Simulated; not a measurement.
# From LDA to G0W0: VAg3O4 (C2/c), part 2 of 2

How far does one-shot GW move the LDA gap of VAg3O4 (C2/c)?

LDA, then G0W0 on it, plane waves, PAW. Known limits of the many-body steps: finite bands, screening cutoff and k mesh; no spin-orbit coupling in G0W0; no spin polarisation; d shells not analysed.

So far. Step 2 (Bands along the symmetry lines): Over mesh and path the gap is 0.815 eV, from k = (-0.291, 0.291, 0.000) to k = (-0.097, 0.097, 0.000). The least direct gap found is 1.076 eV, at k = (-0.162, 0.162, 0.000). On the 6×6×4 mesh alone the same run gives 0.874 eV, so that mesh misses an edge of LDA: 0.874 − 0.815 = +0.059 eV.

In doubt: the elements are of a kind flagged for part-filled d or f shells, though by formal charges that shell is empty here, so the flag may not apply; masses and optical values from hybrid runs of this build are listed as unsure (in some of the runs), which bears on the screening that GW takes from such a start.

## Step 3: The quasiparticle correction

G0W0 replaces the xc potential by a self-energy built once from the orbitals of the start. Levels are corrected in the window of bands that the input names, at points of the mesh.

This step: G0W0 on LDA, plane waves, PAW.

Contents of input.yaml:

```yaml
crystal:
  lattice:
    - [5.08835, -2.48935, 0.0]
    - [5.08835, 2.48935, 0.0]
    - [-4.4278563185, 0.0, 9.2053392351]
  atoms:
    - { symbol: V, position: [0.53616, 0.46384, 0.25] }
    - { symbol: V, position: [0.46384, 0.53616, 0.75] }
    - { symbol: Ag, position: [0.21932, 0.30098, 0.40231] }
    - { symbol: Ag, position: [0.69902, 0.78068, 0.09769] }
    - { symbol: Ag, position: [0.78068, 0.69902, 0.59769] }
    - { symbol: Ag, position: [0.30098, 0.21932, 0.90231] }
    - { symbol: Ag, position: [0.0, 0.0, 0.0] }
    - { symbol: Ag, position: [0.0, 0.0, 0.5] }
    - { symbol: O, position: [0.85462, 0.38242, 0.21073] }
    - { symbol: O, position: [0.61758, 0.14538, 0.28927] }
    - { symbol: O, position: [0.14538, 0.61758, 0.78927] }
    - { symbol: O, position: [0.38242, 0.85462, 0.71073] }
    - { symbol: O, position: [0.24073, 0.57213, 0.1027] }
    - { symbol: O, position: [0.42787, 0.75927, 0.3973] }
    - { symbol: O, position: [0.75927, 0.42787, 0.8973] }
    - { symbol: O, position: [0.57213, 0.24073, 0.6027] }
kpoints:
  mp_grid: { grid: [4, 4, 2] }
hamiltonian:
  xc: lda
scf:
  occupations: { method: fixed }
gw:
  n_empty_bands: 972
  ecut_chi: 150.0
  qp_bands: [v4, c4]
  qp_kpoints: band_edges
  screening: { model: contour_deformation }
```

Launch:

```sh
$ dft run input.yaml --threads 24 --pin off --max-ram 82944MiB --backend cuda --events-out ev --progress --plain --runs-dir out --devices 1 --max-vram 78GiB
```

Numbers of over 12 decimals in the logs are rounded to 6 here.

Log:

```text
GPUs: using 1 of 1 available (devices: 1).
[...]
Crystal: 16 atoms, lattice volume = 233.202 Å³
Basis set: ecut = 420 eV, 4553 PW (Γ)
Bands: 113, of which v1, the nominal top of the filled ones, is band 94 counted from 1 (93 counted from 0)
Symmetry: 4 space group operations
[...]
k-points: 14 of 32
[...]
SCF iter   1: F=—  HF=-54908.483485 eV  |F-HF|=—  |Δ(HF+E_count)|=         —  Δρ=1.87e-2  dr2=7.64e-1  ethr=1.77e-3  ⟨swp⟩=4.6  Hψ=4811  notcnv=0  defer=182
[...]
SCF iter   6: F=—  HF=-54908.302080 eV  |F-HF|=—  |Δ(HF+E_count)|=   1.20e-4  Δρ=2.62e-4  dr2=1.77e-4  ethr=5.33e-7  ⟨swp⟩=2.0  Hψ=2249  notcnv=0  defer=212
[...]
SCF iter   8: F=—  HF=-54908.302080 eV  |F-HF|=—  |Δ(HF+E_count)|=   7.76e-7  Δρ=3.93e-5  dr2=4.67e-6  ethr=9.19e-9  ⟨swp⟩=2.8  Hψ=2593  notcnv=0  defer=174
[...]
SCF iter  10: F=-54908.302080 eV  HF=-54908.302080 eV  |F-HF|=2.66e-8  |Δ(HF+E_count)|=   8.29e-9  Δρ=3.63e-6  dr2=4.33e-8  ethr=5.32e-11  ⟨swp⟩=8.9  Hψ=4663  notcnv=0
SCF 1 converged in 10 iterations: F = -54908.302080 eV  dr2 = 4.33e-8
[...]
NSCF: frozen V_eff on 14 k-points
[...]
SCF converged after 10 iterations
[...]
6    98     11.4481   -17.0834    -6.4369   -24.7176  0.6771    12.7294    12.6454  root
     7    91      8.5834   -30.9086     4.3509   -26.2127  0.7019     8.2337     8.2383  root
     7    92      8.8495   -31.8086     4.5118   -26.9725  0.6989     8.5213     8.5252  root
     7    93      9.0285   -30.6538     4.1571   -26.1824  0.7079     8.7110     8.7142  root
     7    94      9.0660   -30.9633     4.2703   -26.4093  0.7038     8.7798     8.7824  root
     7    95     10.5155   -16.1478    -3.1397   -19.9324  0.7491    11.1693    11.1604  root
     7    96     10.9525   -15.2744    -5.2318   -21.5231  0.7171    12.0062    11.9692  root
     7    97     11.3107   -16.0782    -6.0633   -23.2744  0.6895    12.5057    12.4436  root
     7    98     11.4372   -16.7902    -6.1527   -24.1001  0.6847    12.6623    12.5943  root
     8    91      8.4402   -31.2757     4.3914   -26.5620  0.6926     8.1137     8.1178  root
     8    92      8.7955   -31.7005     4.5057   -26.8747  0.6984     8.4716     8.4754  root
     8    93      9.0670   -31.3959     4.3757   -26.7185  0.7042     8.7625     8.7654  root
     8    94      9.2666   -30.6407     3.9153   -26.4892  0.7087     9.0288     9.0304  root
     8    95     10.8499   -14.0210    -4.6759   -19.5891  0.7347    11.7658    11.7421  root
     8    96     11.0306   -15.3322    -5.3511   -21.7187  0.7103    12.1072    12.0660  root
     8    97     11.3605   -16.2484    -6.1087   -23.5104  0.6894    12.5781    12.5137  root
     8    98     11.5457   -15.3770    -4.8878   -21.1935  0.7142    12.5084    12.4744  root
     9    91      8.6033   -31.9897     4.6089   -27.0740  0.6913     8.2925     8.2964  root
     9    92      8.7807   -31.4530     4.3326   -26.8270  0.6978     8.4842     8.4874  root
     9    93      8.8939   -31.1657     4.3284   -26.5444  0.7016     8.5980     8.6010  root
     9    94      9.2225   -31.0402     4.0770   -26.6960  0.7079     8.9531     8.9552  root
     9    95     10.9255   -14.4861    -3.8699   -19.1014  0.7439    11.6862    11.6710  root
     9    96     11.2054   -15.6394    -5.8207   -22.5653  0.6991    12.3648    12.3106  root
     9    97     11.3800   -15.6851    -5.8468   -22.6211  0.6951    12.5232    12.4691  root
     9    98     11.4597   -16.7506    -6.2762   -24.2055  0.6817    12.7130    12.6384  root
    10    91      8.3462   -32.1694     4.5500   -27.2968  0.6851     8.0185     8.0236  root
    10    92      8.6674   -31.5730     4.3405   -26.9204  0.6984     8.3514     8.3553  root
    10    93      8.8899   -31.5279     4.5561   -26.6542  0.6994     8.5688     8.5723  root
    10    94      9.4527   -31.0202     4.0497   -26.7097  0.7109     9.1901     9.1918  root
    10    95     10.6594   -14.1656    -4.6270   -19.6856  0.7378    11.5747    11.5523  root
    10    96     11.4829   -16.6306    -6.4314   -24.2375  0.6760    12.7384    12.6584  root
    10    97     11.7323   -16.8933    -6.2503   -24.2804  0.6701    12.9453    12.8691  root
    10    98     12.0141   -18.1343    -6.1708   -25.4114  0.6566    13.2023    13.1204  root
    11    91      8.6115   -31.4455     4.5530   -26.5766  0.6932     8.2917     8.2957  root
    11    92      8.6115   -31.4455     4.5530   -26.5766  0.6932     8.2917     8.2957  root
    11    93      9.0023   -30.7721     3.9400   -26.6114  0.7023     8.7800     8.7816  root
    11    94      9.0023   -30.7721     3.9400   -26.6114  0.7023     8.7800     8.7816  root
    11    95     11.2985   -15.4263    -4.9488   -21.3232  0.7121    12.2816    12.2465  root
    11    96     11.2985   -15.4263    -4.9488   -21.3232  0.7121    12.2816    12.2465  root
    11    97     11.6966   -17.1307    -6.2104   -24.4797  0.6730    12.9091    12.8352  root
[...]
12    94      9.2679   -31.2013     4.0517   -26.8887  0.7087     9.0051     9.0070  root
    12    95     10.6288   -14.2088    -5.2456   -20.4528  0.7262    11.6580    11.6271  root
    12    96     10.7968   -14.8819    -4.2907   -20.0374  0.7319    11.6830    11.6616  root
    12    97     11.1876   -16.4669    -6.3493   -24.0204  0.6890    12.4665    12.3917  root ?
    12    98     11.5107   -16.5838    -6.5320   -24.3080  0.6750    12.7876    12.7030  root
    13    91      8.6683   -31.7300     4.5276   -26.8816  0.6950     8.3433     8.3475  root
    13    92      8.6683   -31.7300     4.5276   -26.8816  0.6950     8.3433     8.3475  root
    13    93      9.1567   -31.3759     4.2766   -26.8139  0.7053     8.8689     8.8714  root
    13    94      9.1567   -31.3759     4.2766   -26.8139  0.7053     8.8689     8.8714  root
    13    95     10.9902   -14.4697    -5.4444   -20.9335  0.7177    12.0473    12.0095  root
    13    96     10.9902   -14.4697    -5.4444   -20.9335  0.7177    12.0473    12.0095  root
    13    97     11.1755   -15.0265    -4.0056   -19.8234  0.7341    11.9863    11.9668  root
    13    98     11.1755   -15.0265    -4.0056   -19.8234  0.7341    11.9863    11.9668  root
```

It took 55 s on 1 × NVIDIA GB200 (shared by 2 runs) with 24 threads of Arm Neoverse V2, shared host; peak memory 5.1 GiB; 2.5 min of CPU time.

This step gave:

```
bands summed                                    : 1066
RPA ε∞ on this mesh (eigenvalues)               : 6.250, 6.269, 7.197
plane waves in the screening matrix             : 961
q-points in the mesh                            : 32
G0W0 gap over the corrected points              : 1.682 eV
k of the valence top                            : 0.25, -0.25, 0
k of the conduction bottom                      : 0, 0, 0
starting gap on the mesh                        : 0.8578 eV
Z at the valence top                            : 0.7109
Z at the conduction bottom                      : 0.7444
least direct G0W0 gap over the corrected points : 2.232 eV
```

Over all 14 irreducible mesh points the G0W0 gap is 1.682 eV, from k = (0.250, -0.250, 0.000) to k = Γ. The LDA gap of this run on the mesh is 0.858 eV. The two states that bound the G0W0 gap lie that far apart at the start, so the correction of the gap is 1.682 − 0.858 = +0.824 eV. The start of this run differs from the step before in mesh (6×6×4 and 4×4×2). The program marks 1 of the 112 corrected levels as in doubt (Σc rises), neither edge state among them.

Labels follow the order of the start: v1 is the top filled band, c1 the lowest empty one; levels that stay degenerate share a row, the window can cut a multiplet, doubted levels are not marked in this list, bands outside the window were not corrected, and the list may be a part of the corrected levels. Levels before and after the correction, in eV, zero at the valence-band top of each column:

```
           conduction bottom  valence top
Kohn-Sham               0.86         0.00
     G0W0               1.68         0.00
```

```
                       level  occupation  energy (eV)
Kohn-Sham               Γ v3           2       -0.699
Kohn-Sham               Γ v2           2       -0.634
Kohn-Sham               Γ v1           2       -0.533
Kohn-Sham               Γ c1           0        0.858
Kohn-Sham               Γ c2           0        1.904
Kohn-Sham               Γ c3           0        2.063
Kohn-Sham  (0.25 -0.25 0) v3           2       -0.785
Kohn-Sham  (0.25 -0.25 0) v2           2       -0.563
Kohn-Sham  (0.25 -0.25 0) v1           2        0.000
Kohn-Sham  (0.25 -0.25 0) c1           0        1.207
Kohn-Sham  (0.25 -0.25 0) c2           0        2.030
Kohn-Sham  (0.25 -0.25 0) c3           0        2.280
     G0W0               Γ v3           2       -0.826
     G0W0               Γ v2           2       -0.669
     G0W0               Γ v1           2       -0.571
     G0W0               Γ c1           0        1.682
     G0W0               Γ c2           0        3.331
     G0W0               Γ c3           0        3.413
     G0W0  (0.25 -0.25 0) v3           2       -0.837
     G0W0  (0.25 -0.25 0) v2           2       -0.620
     G0W0  (0.25 -0.25 0) v1           2        0.000
     G0W0  (0.25 -0.25 0) c1           0        2.360
     G0W0  (0.25 -0.25 0) c2           0        3.467
     G0W0  (0.25 -0.25 0) c3           0        3.677
```

The parts of the quasiparticle energy for the two states that bound the G0W0 gap, in eV on the run's own scale (QP = start + Σx + Σc − Vxc, with Σc at the quasiparticle energy):

```
             edge                       k  band   start       Σx      Σc      Vxc      Z      QP
      valence top  (0.250, -0.250, 0.000)    94   9.453  −31.020   4.050  −26.710  0.711   9.192
conduction bottom                       Γ    95  10.310  −18.244  −2.433  −21.239  0.744  10.873
```

## Step 4: Spin-orbit coupling in LDA

This run has two-component orbitals with spin-orbit coupling.

This step: DFT, LDA with spin-orbit coupling, plane waves, PAW.

input.yaml, the sections that differ from step 3:

```yaml
kpoints:
  mp_grid: { grid: [6, 6, 4] }
  band_path:
    path:
      - [0.0, 0.0, 0.0]
      - [-0.32367949, 0.32367949, 0.0]
      - [-0.67632051, -0.32367949, 0.0]
      - [-0.5, -0.5, 0.0]
      - [-0.5, -0.5, 0.5]
      - [-0.70813895, -0.29186105, 0.5]
      - [-0.29186105, 0.29186105, 0.5]
      - [0.0, 0.0, 0.5]
      - [-0.291311541, 0.291311541, 0.0]
      - [-0.097103847, 0.097103847, 0.0]
      - [-0.161839745, 0.161839745, 0.0]
    npoints: 1
scf:
  occupations: { method: fermi_dirac, width: 0.02 }
  n_extra_bands: 18
magnetization:
  noncollinear: true
  spin_orbit: true
output:
  eigenvalues: true
# crystal, hamiltonian: as in step 3
# gw: removed
```

Log:

```text
[...]
GPUs: using 1 of 1 available (devices: 1).
[...]
non-collinear run that drives no moment, with spin-orbit: no starting moment large enough to seed its density (crystal.atoms[].spin), no starting occupations that ask for one, no magnetisation constraint and no magnetic field, so the semilocal B_xc is pinned to zero
[...]
Crystal: 16 atoms, lattice volume = 233.202 Å³
Basis set: ecut = 420 eV, 4553 PW (Γ)
Bands: 206, of which v1, the nominal top of the filled ones, is band 188 counted from 1 (187 counted from 0)
Symmetry: 4 space group operations + 4 with time reversal
[...]
k-points: 47 of 144
Projection manifold: j_resolved (fully-relativistic pseudo-atomic orbitals)
[...]
SCF iter   1: F=—  HF=-54924.268243 eV  |F-HF|=—  |Δ(HF+E_count)|=         —  Δρ=6.81e-2  dr2=9.57e0  dr2_m=0.00e0 (ungated)  ethr=3.10e-3  |M|=0.00e0 ∫|m|=0.00e0 μB  |m|>n=0.0e0 m-floor=0.0e0 τ_xc=0.0e0  β_m=0.30  ⟨swp⟩=5.7  Hψ=22027  notcnv=0  defer=78
[...]
spin=Noncollinear: Resta preconditioning applied to the charge; magnetization (m_x, m_y, m_z) channels mix plain (no charge-response kernel on spin).
SCF iter   2: F=—  HF=-54922.691220 eV  |F-HF|=—  |Δ(HF+E_count)|=    1.58e0  Δρ=3.52e-2  dr2=2.47e0  dr2_m=0.00e0 (ungated)  ethr=3.10e-3  |M|=0.00e0 ∫|m|=0.00e0 μB  |m|>n=0.0e0 m-floor=0.0e0 τ_xc=0.0e0  β_m=0.38  ⟨swp⟩=3.0  Hψ=8461  notcnv=0  defer=572
[...]
SCF iter   4: F=—  HF=-54922.154463 eV  |F-HF|=—  |Δ(HF+E_count)|=   1.48e-1  Δρ=8.24e-3  dr2=2.07e-1  dr2_m=0.00e0 (ungated)  ethr=5.51e-4  |M|=0.00e0 ∫|m|=0.00e0 μB  |m|>n=0.0e0 m-floor=0.0e0 τ_xc=0.0e0  β_m=0.60  ⟨swp⟩=2.2  Hψ=6111  notcnv=0  defer=546
[...]
SCF 1 converged in 13 iterations: F = -54922.115171 eV  dr2 = 3.00e-8
[...]
SCF converged after 13 iterations
[...]
```

Run time: 6.7 s. Hardware: 1 × NVIDIA GB200 (shared by 2 runs) with 24 threads; peak memory 2.2 GiB; 85 s of CPU time.

This step gave:

- gap: 0.8063 eV
- valence top at: k = (-0.291, 0.291, 0.000)
- conduction bottom at: k = (-0.097, 0.097, 0.000)
- least direct gap: 1.064 eV

Over mesh and listed points the gap is 0.806 eV, from k = (-0.291, 0.291, 0.000) to k = (-0.097, 0.097, 0.000). The least direct gap found is 1.064 eV, at k = (-0.162, 0.162, 0.000). On the 6×6×4 mesh alone the same run gives 0.866 eV, so that mesh misses an edge of LDA+SOC: 0.866 − 0.806 = +0.060 eV. LDA+SOC against LDA: 0.806 − 0.815 = −0.009 eV, with the same mesh, set of files (read in its fully relativistic form for the spin-orbit run) and cutoff, and both edges at the same k points. The spin-orbit run sees mesh and listed points alone, so its gap is an upper bound: the coupling can move an edge off these points, and the change over the zone, its sign included where it is small, is not known.

## Step 5: Side by side

Each gap is the least one over the points named; times are wall times on shared hosts, not benchmarks. A G0W0 time includes the run's own self-consistent start. Runs with listed points see these and the mesh alone, so an edge that moves elsewhere is missed. Rows marked * are further runs, not shown as steps, whose inputs differ from the G0W0 step on the same start in the columns given; solver thresholds can differ too.

```
    level   mesh       files, cutoff   bands summed, screening                          points  gap (eV)              valence top       conduction bottom  least direct gap (eV)   time
      LDA  6×6×4  soft_2 PAW, 420 eV                         -                   mesh and path     0.815   (-0.291, 0.291, 0.000)  (-0.097, 0.097, 0.000)                  1.076  2.9 s
  LDA+SOC  6×6×4  soft_2 PAW, 420 eV                         -          mesh and listed points     0.806   (-0.291, 0.291, 0.000)  (-0.097, 0.097, 0.000)                  1.064  6.7 s
G0W0@LDA*  4×4×2  soft_2 PAW, 420 eV                253, 45 eV  all 14 irreducible mesh points     1.599   (0.250, -0.250, 0.000)                       Γ                  2.212   10 s
G0W0@LDA*  4×4×2  soft_2 PAW, 420 eV                546, 90 eV  all 14 irreducible mesh points     1.624   (0.250, -0.250, 0.000)                       Γ                  2.181   20 s
 G0W0@LDA  4×4×2  soft_2 PAW, 420 eV              1066, 150 eV  all 14 irreducible mesh points     1.682   (0.250, -0.250, 0.000)                       Γ                  2.232   55 s
G0W0@LDA*  2×2×2  soft_2 PAW, 420 eV                546, 90 eV   all 6 irreducible mesh points     1.722  (0.000, -0.500, -0.500)                       Γ                  2.205    5 s
G0W0@LDA*  4×4×2  soft_2 PAW, 420 eV  546, 90 eV, plasmon pole  all 14 irreducible mesh points     1.620   (0.250, -0.250, 0.000)                       Γ                  2.169   18 s
```

## Step 6: Outcome

```json
{
  "LDA gap over mesh and path": "0.815 eV, from k = (-0.291, 0.291, 0.000) to k = (-0.097, 0.097, 0.000)",
  "G0W0@LDA gap over all 14 irreducible mesh points": "1.682 eV, from k = (0.250, -0.250, 0.000) to k = Γ",
  "LDA+SOC gap over mesh and listed points": "0.806 eV",
  "GW settings": "4×4×2 mesh, 972 empty bands, screening to 150 eV",
  "known limits": "finite bands, screening cutoff and k mesh; no spin-orbit coupling in G0W0; no spin polarisation; d shells not analysed"
}
```

**Reading.** Over all 14 irreducible mesh points the G0W0 gap is 1.682 eV, from k = (0.250, -0.250, 0.000) to k = Γ. The LDA gap of this run on the mesh is 0.858 eV. The two states that bound the G0W0 gap lie that far apart at the start, so the correction of the gap is 1.682 − 0.858 = +0.824 eV. The valence state moves by 9.192 − 9.453 = −0.261 eV and the conduction state by 10.873 − 10.310 = +0.563 eV, on the run's own scale; with 253 bands the edge states move by +0.137 and +0.879 eV, so the split between the edges depends on the bands and cutoff. Over mesh and path, LDA puts the valence top at k = (-0.291, 0.291, 0.000) and conduction bottom at k = (-0.097, 0.097, 0.000), where no G0W0 correction was computed. The G0W0 gap over the whole zone is therefore not known from this run; at its settings it can only be equal to or under the 1.682 eV found, and no correction is carried over from another point. For the start itself the gap is 0.815 eV over mesh and path and 0.858 eV on the mesh of the G0W0 run, in runs that differ in mesh (6×6×4 and 4×4×2). From 253 bands and 45 eV to 1066 bands and 150 eV the gap moves by 1.682 − 1.599 = +0.083 eV (rung by rung 1.599, 1.624, 1.682 eV); bands and screening cutoff rise together, so their parts are not told apart. A line in one over the bands through the two highest rungs gives 1.682 + (1.682 − 1.624) × 546 / (1066 − 546) = 1.743 eV, and through the pair below 1.624 + (1.624 − 1.599) × 253 / (546 − 253) = 1.646 eV. The two differ by 0.097 eV, not under the 0.030 eV asked, so the law does not hold well over these rungs and the limit is not known. With the 2×2×2 mesh in place of the 4×4×2 mesh and all else as in the G0W0@LDA row with 546 bands, the gap differs by 1.722 − 1.624 = +0.098 eV, and that of the start by 0.957 − 0.858 = +0.099 eV; an edge lies at another k point, so this need not be the shift of one pair of states. With the plasmon pole model in place of the contour deformation model and all else as in the G0W0@LDA row with 546 bands, the gap differs by 1.620 − 1.624 = −0.004 eV. G0W0 on other starts in this series, not shown as steps and not all at these settings: 2.252 eV on HSE06 (4×4×2, soft_2 PAW, 546 bands, 90 eV) and 2.462 eV on PBE0 (4×4×2, soft_2 PAW, 546 bands, 90 eV). LDA+SOC against LDA: 0.806 − 0.815 = −0.009 eV, with the same mesh, set of files (read in its fully relativistic form for the spin-orbit run) and cutoff, and both edges at the same k points. The spin-orbit run sees mesh and listed points alone, so its gap is an upper bound: the coupling can move an edge off these points, and the change over the zone, its sign included where it is small, is not known. What spin-orbit coupling does to the G0W0 levels was not computed, so no sum with the G0W0 gap is formed. For the G0W0 step: the program marks 1 of the 112 corrected levels as in doubt (Σc rises), neither edge state among them. The G0W0 runs are scalar-relativistic. The runs have no spin polarisation, and the cell holds V; whether a magnetic state lies lower is not shown here. One-shot GW is known to converge slowly in bands for compounds with shallow d shells. The cell holds Ag; the filling of the d shell and its place against the gap were not analysed here. Where d states form a band edge, one-shot GW is known to depend on its start; the orbital character of the edges was not analysed here. G0W0@LDA runs of this series with other atomic data on the same mesh, not shown as steps, give 1.633 eV (hard PAW, 930 eV, 546 bands, screening to 90 eV; the table's row with the same empty bands and screening cutoff has 1.624 eV); where bands and cutoffs differ too, the part of the files is not isolated.

[Paths, hosts, dates, memory and timing lines, banners, echoed tables and standing remarks are left out of the program output.]

[Logs are printed without paths, hosts, clocks, repeated set-up lines and the standing remarks that a program may print on its own settings, such as how far it seeks lower states.]

[Runs of the session that timed out or met a known fault of the program may be left out.]

[Cells called generated may have been cut or substituted from an entry of the Crystallography Open Database or the Materials Project.]

[Hosts, paths, dates, database ids (printed as entryN), source tags and the programs' standing remarks are cut or masked in the printed files.]

[Where an RPA ε∞ is given, it is that of the G0W0 mesh and is not shown converged in it. Names of k-points follow the symmetry that the program found, which can be lower than the space group named. Band edges on a path are those of the sampled points; other points can move an edge, and change direct to indirect where valleys lie close.]

[Hybrid gaps are those of their k-mesh and are not shown converged in it.]
